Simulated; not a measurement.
# NaBi (P4/mmm): coupling and resistivity by level of theory

How much do the functional and the lattice constant change phonon scattering in NaBi (P4/mmm)? The first relaxation steps of the session are not shown, so no cell shown is the starting entry, unless a step says so.

Calculated with an electronic-structure code; DFT PBEsol, scalar-relativistic, plane waves, PAW, in the first sound run; inputs show where later runs differ.

**What experiment says.**

For NaBi (polycrystalline, slight decomposition to Bi possible), “Superconducting properties and electronic structure of NaBi” (2014, arxiv:1403.3869) gives, by low-temperature heat capacity fit: Sommerfeld coefficient γ (electronic specific heat coefficient, normal state in 500 Oe, per …) 3.4 ± 0.1 mJ/(mol K²).

## (1) The cell after earlier relaxation steps

Symmetry: P4/mmm, No. 123, tetragonal system. Conventional cell: a = 3.381 Å, b = 3.381 Å, c = 4.841 Å, α = 90.00°, β = 90.00°, γ = 90.00°. Nearest to Na lie 4 Na at 3.38 Å and 8 Bi at 3.40 Å. Nearest to Bi lie 4 Bi at 3.38 Å and 8 Na at 3.40 Å. Farther neighbours are not listed.

## (2) Relaxing tightly for phonons

Residual forces and stress shift phonon frequencies, so the cell is relaxed again, with tight thresholds and the mesh and smearing of this input. Earlier relaxation steps are not shown.

input.yaml reads:

```yaml
crystal:
  lattice:
    - [3.3814033219, 0.0, 0.0]
    - [0.0, 3.3814033219, 0.0]
    - [0.0, 0.0, 4.8413209225]
  atoms:
    - { symbol: Na, position: [0.5, 0.5, 0.5] }
    - { symbol: Bi, position: [0.0, 0.0, 0.0] }
kpoints:
  mp_grid: { grid: [8, 8, 6] }
hamiltonian:
  xc: pbesol
scf:
  occupations: { method: methfessel_paxton, width: 0.2 }
output:
  forces: true
  stress: true
  eigenvalues: true
relax:
  adjacent_minimum: "off"
  f_tol: 0.001
  max_steps: 60
  cell: { stress_tol: 0.01 }
```

Run with:

```console
$ dft run input.yaml --threads 4 --pin off --max-ram 10240MiB --backend cpu --events-out ev --progress --plain --runs-dir out
```

Numbers of over 12 decimals in the logs are rounded to 6 here.

Log:

```text
[the first part of the log is left out]
  E_xc         = -188.618872
  E_vxc        = -193.834330  (∫ρ·V_xc dr)
  E_paw        = -10763.123366  (= ΣΔE_a)
  E_vpaw       = -326.324941  (= ΣTr[D̂ρ^β])
  E_aug_tail   = -0.000495  (compensation charges beyond the density's cutoff)
  E_ewald      = -2040.118700
  E_core_change = 0.144446  (= ΣΔE_core)
  E_smearing   = -0.001347  (= −TS)
  E_closure    = 0.000000  (closes the sum)
  Σ components = -13718.519486   (vs F -13718.519486, Δ=0.00e0)
--- Forces (eV/Å), atoms counted from 1 ---
  atom   1  Na    -0.00000000    -0.00000000     0.00000000
  atom   2  Bi    -0.00000000     0.00000000     0.00000000
  max |Σ_I F_I| component: 7.10e-30 eV/Å
--- Stress (GPa, compression-positive) ---
       -0.006253       0.000000       0.000000
        0.000000      -0.006253       0.000000
        0.000000       0.000000      -0.008881
  P = ⅓ Tr σ = -0.0071 GPa (-0.071 kbar)
--- Band table (eV; the first three rows and the last of 60) ---
  k-point 0: bands = ["-44.3350", "-16.4161", "-16.4051", "-16.4051", "-14.7863", "-14.5837", "-14.5679", "-14.5230", "-14.5230", "-4.1704", "5.8063", "8.3049", "10.8782", "10.8782", "14.1655", "14.6693"]
  k-point 1: bands = ["-44.3350", "-16.4169", "-16.4053", "-16.4053", "-14.7863", "-14.5827", "-14.5679", "-14.5229", "-14.5229", "-4.1242", "4.9394", "9.6404", "10.9201", "10.9201", "14.2660", "14.8130"]
  k-point 2: bands = ["-44.3350", "-16.4186", "-16.4057", "-16.4057", "-14.7862", "-14.5806", "-14.5679", "-14.5226", "-14.5226", "-4.0273", "3.9411", "11.0077", "11.0077", "12.0318", "14.4902", "15.2442"]
  k-point 59: bands = ["-44.3298", "-16.4543", "-16.4543", "-16.4067", "-14.6961", "-14.5811", "-14.5811", "-14.4753", "-14.4635", "-0.8413", "5.4649", "5.4649", "7.6556", "10.8732", "11.4219", "11.4219"]
--- Relaxed structure (1 steps of the walk, 1 accepted, 1 SCFs on fresh bases) ---
  F+E_penalty+E_count = -13718.51948571 eV   max|allowed force component| = 3.155e-30 eV/Å   (the final SCF, on the basis selected at the relaxed cell)
  cell:  # Å, volume = 55.3551 Å³
    - [3.3814033219, 0.0, 0.0]
    - [0.0, 3.3814033219, 0.0]
    - [0.0, 0.0, 4.8413209225]
  atoms:
    - { symbol: Na, position: [0.5, 0.5, 0.5] }
    - { symbol: Bi, position: [0.0, 0.0, 0.0] }
```

It took 1.6 s on 4 threads of Arm Neoverse V2, shared host; peak memory 0.38 GiB.

Little changed from the start: no atom moved by 0.005 Å and no cell edge by 0.1 %.

This step gave:

```
pressure          : -0.007129 GPa
volume per atom   : 27.68 Å³
metallic on mesh  : yes
gap on the k-mesh : 0 eV
```

The largest force is now zero by symmetry and the largest stress component 0.0089 GPa.

## (3) Tight relaxation (LDA, PAW)

The cell is relaxed at this level, with tight thresholds.

This step: DFT LDA, scalar-relativistic, plane waves, PAW.

Edit input.yaml of step 2 so:

```diff
@@ -11,3 +11,3 @@
 hamiltonian:
-  xc: pbesol
+  xc: lda
 scf:
```

Total energies of two functionals don't compare.

Log:

```text
[the first part of the log is left out]
  E_xc         = -189.128191
  E_vxc        = -194.973017  (∫ρ·V_xc dr)
  E_paw        = -10597.595701  (= ΣΔE_a)
  E_vpaw       = -329.362713  (= ΣTr[D̂ρ^β])
  E_aug_tail   = -0.000535  (compensation charges beyond the density's cutoff)
  E_ewald      = -2071.580163
  E_core_change = 0.136005  (= ΣΔE_core)
  E_smearing   = -0.000719  (= −TS)
  E_closure    = -0.000000  (closes the sum)
  Σ components = -13553.170363   (vs F -13553.170363, Δ=0.00e0)
[...]
--- Stress (GPa, compression-positive) ---
        0.003006       0.000000       0.000000
        0.000000       0.003006       0.000000
        0.000000       0.000000       0.000552
  P = ⅓ Tr σ = 0.0022 GPa (0.022 kbar)
--- Band table (eV; the first three rows and the last of 60) ---
[...]
--- Relaxed structure (5 steps of the walk, 5 accepted, 1 SCFs on fresh bases) ---
[...]
cell:  # Å, volume = 52.9204 Å³
    - [3.344574, 0, 0.0]
    - [0, 3.344574, 0.0]
    - [0.0, 0.0, 4.730877]
  atoms:
    - { symbol: Na, position: [0.5, 0.5, 0.5] }
    - { symbol: Bi, position: [0, 0, 0.0] }
```

It took 4 s on 4 threads; peak memory 0.37 GiB; 14 s of CPU time.

Relaxation path:

```csv
step,energy less that of the first step (eV),largest force component (eV/Å),pressure (GPa),volume (Å³)
1,0.0000,0.0000,-1.44,55.36
2,-0.0108,0.0000,-0.30,53.46
3,-0.0117,0.0000,0.03,52.91
4,-0.0118,0.0000,0.02,52.90
5,-0.0118,0.0000,0.00,52.92
6,-0.0115,0.0000,0.00,52.92
```

The log counts 1 steps on a newly chosen plane-wave basis, not all of them marked here; energy and pressure can jump at such steps.

```csv
"conventional cell, symmetrised",before,after,change
a (Å),3.381,3.345,-1.1 %
b (Å),3.381,3.345,-1.1 %
c (Å),4.841,4.731,-2.3 %
volume (Å³/atom),27.68,26.46,-4.4 %
```

Final coordinates:

```
Na Bi
1.0
     3.34457    0.00000    0.00000
     0.00000    3.34457    0.00000
     0.00000    0.00000    4.73088
Na Bi
1 1
Direct
  0.50000 0.50000 0.50000
  0.00000 0.00000 0.00000
```

This step gave:

```
pressure        : 0.002188 GPa
volume per atom : 26.46 Å³
```

The largest force is now zero by symmetry and the largest stress component 0.0030 GPa, small enough for phonons.

## (4) Coupling and resistivity: LDA at its own relaxed cell

The functional sets the lattice constant, the bands and the force constants.

input.yaml reads:

```yaml
crystal:
  lattice:
    - [3.3445741657, 0.0, 0.0]
    - [0.0, 3.3445741657, 0.0]
    - [0.0, 0.0, 4.7308765984]
  atoms:
    - { symbol: Na, position: [0.5, 0.5, 0.5] }
    - { symbol: Bi, position: [0.0, 0.0, 0.0] }
kpoints:
  mp_grid: { grid: [6, 6, 6] }
hamiltonian:
  xc: lda
scf:
  occupations: { method: methfessel_paxton, width: 0.2 }
output:
  eigenvalues: true
phonons:
  method: dfpt
  qmesh: [2, 2, 2]
  temperatures: { t_max: 1000, t_step: 50 }
  qpath:
    path:
      - [[0.0, 0.0, 0.0], [0.0, 0.5, 0.0], [0.5, 0.5, 0.0], [0.0, 0.0, 0.0], [0.0, 0.0, 0.5], [0.0, 0.5, 0.5], [0.5, 0.5, 0.5], [0.0, 0.0, 0.5]]
      - [[0.0, 0.5, 0.0], [0.0, 0.5, 0.5]]
      - [[0.5, 0.5, 0.0], [0.5, 0.5, 0.5]]
    npoints: 10
  electrical_resistivity:
    mesh: [12, 12, 8]
    temperatures: [20.0, 50.0, 80.0, 100.0, 150.0, 200.0, 273.0, 300.0, 400.0, 500.0, 600.0, 800.0]
  superconductivity: { mesh: [12, 12, 8], eliashberg_equations: false }
```

Log:

```text
[...]
Crystal: 2 atoms, lattice volume = 52.920 Å³
Basis set: ecut = 420 eV, 1055 PW (Γ), exchange–correlation on 48×48×64 points (8 copies of the dense FFT grid, shifted against one another)
Bands: 16, of which v1, the nominal top of the filled ones, is band 12 counted from 1 (11 counted from 0)
Symmetry: 16 space group operations
k-points: 40 of 216
[...]
SCF iter   1: F=—  HF=-13553.164358 eV  |F-HF|=—  |Δ(HF+E_count)|=         —  Δρ=6.20e-3  dr2=1.44e-2  ethr=1.77e-3  ⟨swp⟩=5.0  Hψ=2855  notcnv=0
[...]
SCF iter  10: F=-13553.156279 eV  HF=-13553.156279 eV  |F-HF|=5.46e-12  |Δ(HF+E_count)|=  5.46e-12  S|Δr|=    0.00e0  Δρ=9.21e-8  dr2=4.65e-12  ethr=1.00e-12  ⟨swp⟩=6.5  Hψ=2925  notcnv=0
the search or the solves at the SCF's close seem to have found levels that the self-consistency loop had missed (the run counts 1). By its estimate they hold under 1e-12 electrons; where the run keeps them, the occupations were computed again with them
SCF 1 converged in 10 iterations: F = -13553.156279 eV  dr2 = 4.65e-12
[...]
iter 1 solved again at ethr=1.66e-7 eV; its pass at ethr=3.10e-3 eV (dr2=3.99e-5 eV) is discarded
SCF iter   1: F=—  HF=-13553.156290 eV  |F-HF|=—  |Δ(HF+E_count)|=         —  Δρ=7.36e-7  dr2=1.33e-10  ethr=1.66e-7  ⟨swp⟩=3.4  Hψ=4800  notcnv=0
eigensolver tolerance schedule: the retry pair's looser diagonalisation over-reported the residual by 300592.28 of it (diagonalisation noise at an unbounded share of the residual, at the tolerance the schedule requests for it); recorded, not acted on — ethr = c·dr2/N_el stays at c = 1.0e-1
[...]
SCF iter   2: F=—  HF=-13553.156279 eV  |F-HF|=—  |Δ(HF+E_count)|=   1.07e-5  S|Δr|=    0.00e0  Δρ=5.56e-7  dr2=1.05e-10  ethr=1.00e-12  ⟨swp⟩=4.1  Hψ=1937  notcnv=0
[...]
SCF iter   4: F=-13553.156279 eV  HF=-13553.156279 eV  |F-HF|=1.82e-12  |Δ(HF+E_count)|=  1.27e-11  S|Δr|=    0.00e0  Δρ=1.23e-7  dr2=3.69e-12  ethr=1.00e-12  ⟨swp⟩=2.5  Hψ=1923  notcnv=0
SCF 2 converged in 4 iterations: F = -13553.156279 eV  dr2 = 3.69e-12
phonons: the bands overlap, so this run is a metal and interpolates without the dipole-dipole term. If the crystal is really an insulator or semiconductor, its LO-TO splitting is missing
NSCF: frozen V_eff on 40 k-points
[...]
DFPT response loops at q = (0, 0, 0) (fractional): preconditioner auto → Kerker (q_TF=auto, 2.391 Å⁻¹) (partly filled bands, converged f_vac=0.000); β = 1.00, the filter's whole step (`scf.mixing.beta` (0.50) is not read by the response loops under this deck's `scf.mixing.preconditioner`; to damp them name `kerker` or `kerker_dos`, under which they read `scf.mixing.beta`, and type it under 1.00, their step now; both keys bind the ground state too); Broyden in place of MSR1
[...]
SCF iter   1: F=—  HF=-13553.164358 eV  |F-HF|=—  |Δ(HF+E_count)|=         —  Δρ=6.20e-3  dr2=1.44e-2  ethr=1.77e-3  ⟨swp⟩=5.0  Hψ=2855  notcnv=0
[...]
SCF iter  10: F=-13553.156279 eV  HF=-13553.156279 eV  |F-HF|=3.64e-12  |Δ(HF+E_count)|=  5.46e-12  S|Δr|=    0.00e0  Δρ=9.21e-8  dr2=4.65e-12  ethr=1.00e-12  ⟨swp⟩=3.0  Hψ=1479  notcnv=0
SCF 3 converged in 10 iterations: F = -13553.156279 eV  dr2 = 4.65e-12
[...]
SCF converged after 10 iterations
Stability not checked: this state was not tested for a lower state beside it, because cold or Methfessel-Paxton smearing, or corrected tetrahedra, fill the levels in a way that the test cannot read (fill_not_monotonic; see scf.lower_state_search)
Free energy (F): -13553.156279 eV
[...]
Internal energy: -13553.154751 eV  (E = F + TS)
E sigma→0 (E₀):  -13553.155897 eV
Entropy (-TS):   -0.001528 eV (-0.764 meV/atom)
Fermi energy:    8.446613 eV
[...]
--- Band table (eV; the first three rows and the last of 40) ---
  k-point 0: bands = [... 8 lower, -14.1545, -4.0736, 6.1626, 8.7852, 11.2319, 11.2319, 14.6629, 15.0950]
  k-point 1: bands = [... 8 lower, -14.1542, -4.0205, 5.2397, 10.1931, 11.2775, 11.2775, 14.7744, 15.2431]
  k-point 2: bands = [... 8 lower, -14.1538, -3.9084, 4.1748, 11.3730, 11.3730, 12.7007, 15.0380, 15.6891]
  k-point 39: bands = [... 8 lower, -14.0806, -0.5452, 5.6716, 5.6716, 7.9821, 11.2240, 11.8303, 11.8303]
--- Phonons (Γ-DFPT): 4 representative perturbations + reference (Σ response iterations 14) ---
  ASR residual: 7.324e-5 → 0.000e0 eV/Å²; symmetrization residual: 2.049e-7 eV/Å²
  ASR residual per site (eV/Å²): 7.32e-5 5.24e-5
  Γ frequencies (cm⁻¹): 0.00 0.00 0.00 105.06 105.06 171.83
--- Phonons (arbitrary-q DFPT): 6 irreducible q on the 2×2×2 mesh ---
  q = [0.0000, 0.0000, 0.0000] (star 1, of the zone-centre solve; hermiticity 1.82e-7, symmetrization 3.03e-12): -0.00 0.00 0.00 105.06 105.06 171.83
  q = [0.0000, 0.0000, -0.5000] (star 1, 4 solved perturbations in 208 linear systems a pass and spin channel, the states on 64 of 216 k-point pairs; hermiticity 5.85e-10, symmetrization 3.36e-10): 31.64 31.64 60.59 97.39 97.39 153.73
  q = [0.0000, -0.5000, 0.0000] (star 2, 6 solved perturbations on 64 of 216 k-point pairs; hermiticity 2.10e-11, symmetrization 1.06e-11): 45.33 51.63 63.49 88.65 153.34 174.28
[...]
sum rule: each row above includes the acoustic sum rule's correction from the zone centre's row sums; it moved no ω² by more than (0.93 cm⁻¹)²
  mesh force constants: q→R imaginary residual 2.49e-17; ASR residual 7.324e-5 → 0.000e0 eV/Å²; symmetrization residual 1.332e-15 eV/Å²
  interpolated dispersion: 93 rows × 6 modes
  density of states and harmonic sums: on the 18×18×14 q-mesh, interpolated from the force constants of a 2×2×2 supercell (no non-analytic term)
  largest difference from the sums on the solved wave vectors: F 9.79e-2 eV, S 1.30e-4 and C_V 3.23e-5 eV/K
  zero-point energy: 0.034634 eV/cell   skipped modes (ω ≤ 0): 3   left out of the sums: 1.10e-4 of the cell's modes: C_V's classical limit lies that fraction below 3 k_B per atom; for a crystal, a wire or a layer, F and S can be off by more, and a phonons.interpolated_qmesh denser along its periods is the remedy for the sampling
--- Electrical resistivity: potentials and phonons of a 2×2×2 supercell ---
  scattering by harmonic phonons alone, with no dipole-dipole term; scattering by other electrons, impurities, surfaces and spin disorder is left out, and so is spin–orbit coupling
  the resistivity is that of a variational response, whose dependence on the energy is improved iteratively
  at the Fermi level of each mesh (of a tensor a third of its trace):
           mesh   spin    states/(eV spin)  plasma energy (eV)         λ      λ_tr    ħω_log (meV)
        12×12×8                     0.3369              6.9771    0.6547    0.7908           5.796
          6×6×4                     0.3548              6.8785    0.6904    0.8301           5.618
  resistivity on the deck's mesh, µΩ·cm:
     T (K)       trace/3  mesh converged            xx            yy            zz    lowest order   relaxation time
     20.00     6.3826e-1              no     2.7863e-1     2.7863e-1      1.3575e0       8.4760e-1         6.3202e-1
     50.00      3.8634e0              no      1.9847e0      1.9847e0      7.6207e0        4.1407e0          3.5833e0
     80.00      6.9164e0              no      3.5870e0      3.5870e0      1.3575e1        7.3110e0          6.4214e0
    100.00      8.8827e0              no      4.6105e0      4.6105e0      1.7427e1        9.3690e0          8.2574e0
    150.00      1.3698e1              no      7.1084e0      7.1084e0      2.6876e1        1.4425e1          1.2755e1
    200.00      1.8452e1              no      9.5692e0      9.5692e0      3.6219e1        1.9427e1          1.7195e1
    273.00      2.5367e1              no      1.3138e1      1.3138e1      4.9825e1        2.6711e1          2.3647e1
    300.00      2.7924e1              no      1.4454e1      1.4454e1      5.4864e1        2.9408e1          2.6033e1
    400.00      3.7424e1              no      1.9327e1      1.9327e1      7.3619e1        3.9441e1          3.4892e1
    500.00      4.6981e1              no      2.4201e1      2.4201e1      9.2540e1        4.9558e1          4.3801e1
    600.00      5.6599e1              no      2.9084e1      2.9084e1      1.1163e2        5.9759e1          5.2764e1
    800.00      7.5973e1              no      3.8881e1      3.8881e1      1.5016e2        8.0370e1          7.0803e1
  mean free path at 20 K (of a tensor a third of its trace): 407 nm by what each carries, 323 by the Fermi surface alone
  Hall coefficient in a weak field at 20 K (a third of the trace): 1.116e-10 m³/C (how far it moves between the two finest meshes is not known); by each state's relaxation time: 7.059e-11 m³/C; by a constant relaxation time: 2.932e-11 m³/C
[...]
the resistivity times a path that all electrons share, by the Fermi surface of the deck's mesh alone (a third of the trace): 1.718e-15 Ω·m²
  not converged in the mesh (λ; λ_tr; the resistivity at 20 K by 45.89 %; the resistivity at 50 K by 37.20 %; the resistivity at 80 K by 36.60 %; the resistivity at 100 K by 36.56 %; the resistivity at 150 K by 36.64 %; the resistivity at 200 K by 36.71 %; the resistivity at 273 K by 36.68 %; the resistivity at 300 K by 36.64 %; the resistivity at 400 K by 36.37 %; the resistivity at 500 K by 36.11 %; the resistivity [...]
  vibrations of 8 cells: unjudged by the run; compare a larger repeat
  the changes of the potential over all sites missed a rigid shift's by 0.00 % (the site terms' by 0.13 %)
  between the force constants' wavevectors the phonons are obtained by Fourier interpolation alone: along a vector of fewer than three repeats the shortest translation of the supercell is 6.689 Å, and under 8.361 Å the phonon self-energy is left out by default: enlarge phonons.supercell (under dfpt, phonons.qmesh)
--- Superconductivity: potentials and phonons of a 2×2×2 supercell ---
  pairing by harmonic phonons, in the closed forms alone; spin fluctuations are left out, and so is spin–orbit coupling
           mesh         λ    ħω_log (meV)  μ* declared at (meV)
        12×12×8    0.6547           5.796                6.872
          6×6×4    0.6904           5.618                6.550
  λ by the species' shares of the modes' patterns: Na 0.0468, Bi 0.6079
  transition temperature on the deck's mesh (K), isotropic and anisotropic, restricted to the Fermi surface (FSR) and over the full bandwidth (FBW), and the last with the density of states resolved in a narrower window:
        μ*   McMillan   Allen–Dynes      iso. FSR      iso. FBW    aniso. FSR    aniso. FBW  narrow window
      0.08      2.346         2.433             -             -             -             -              -
      0.10      1.972         2.039             -             -             -             -              -
      0.12      1.625         1.675             -             -             -             -              -
      0.13      1.462         1.505             -             -             -             -              -
      0.14      1.307         1.344             -             -             -             -              -
      0.16      1.022         1.049             -             -             -             -              -
      0.20      0.559         0.572             -             -             -             -              -
  not judged without the Eliashberg equations: between neighbouring meshes, the two finest first, λ moves by 5.45 %
  vibrations of 8 cells: unjudged by the run; compare a larger repeat
[...]
```

It took 44 s on 4 threads; peak memory 0.66 GiB.

Numbers from this step:

* zero point energy: 0.03463 eV/cell
* share of imaginary modes in the plain interpolation between solved wavevectors: 0
* highest frequency, solved or plainly interpolated: 174.3 cm⁻¹
* Debye temperature (second moment): 198 K
* resistivity at 300 K: 27.92 μΩ cm, mean of the axes
* coupling constant λ: 0.6547
* density of states at the Fermi level: 0.3369 states/eV a spin and cell
* log mean phonon energy ħω_log: 5.796 meV
* transport coupling constant λ_tr: 0.891, 0.891, 0.5902 (xx, yy, zz)
* Drude plasma energy: 8.169, 8.169, 3.548 eV (xx, yy, zz)
* resistivity times mean free path: 10.35, 10.35, 30.84 × 10⁻¹⁶ Ω m² (xx, yy, zz)
* second-moment phonon energy ħω₂: 6.872 meV
* coupling λ by branch: 0.222, 0.164, 0.237, 0.0074, 0.0131, 0.011 (branches by rank of frequency)

(Continued in part 2 of 4.)

[Logs are printed without paths, hosts, clocks, repeated set-up lines and the standing remarks that a program may print on its own settings, such as how far it seeks lower states.]

[Hosts, paths, dates, database ids (printed as entryN), source tags and the programs' standing remarks are cut or masked in the printed files.]
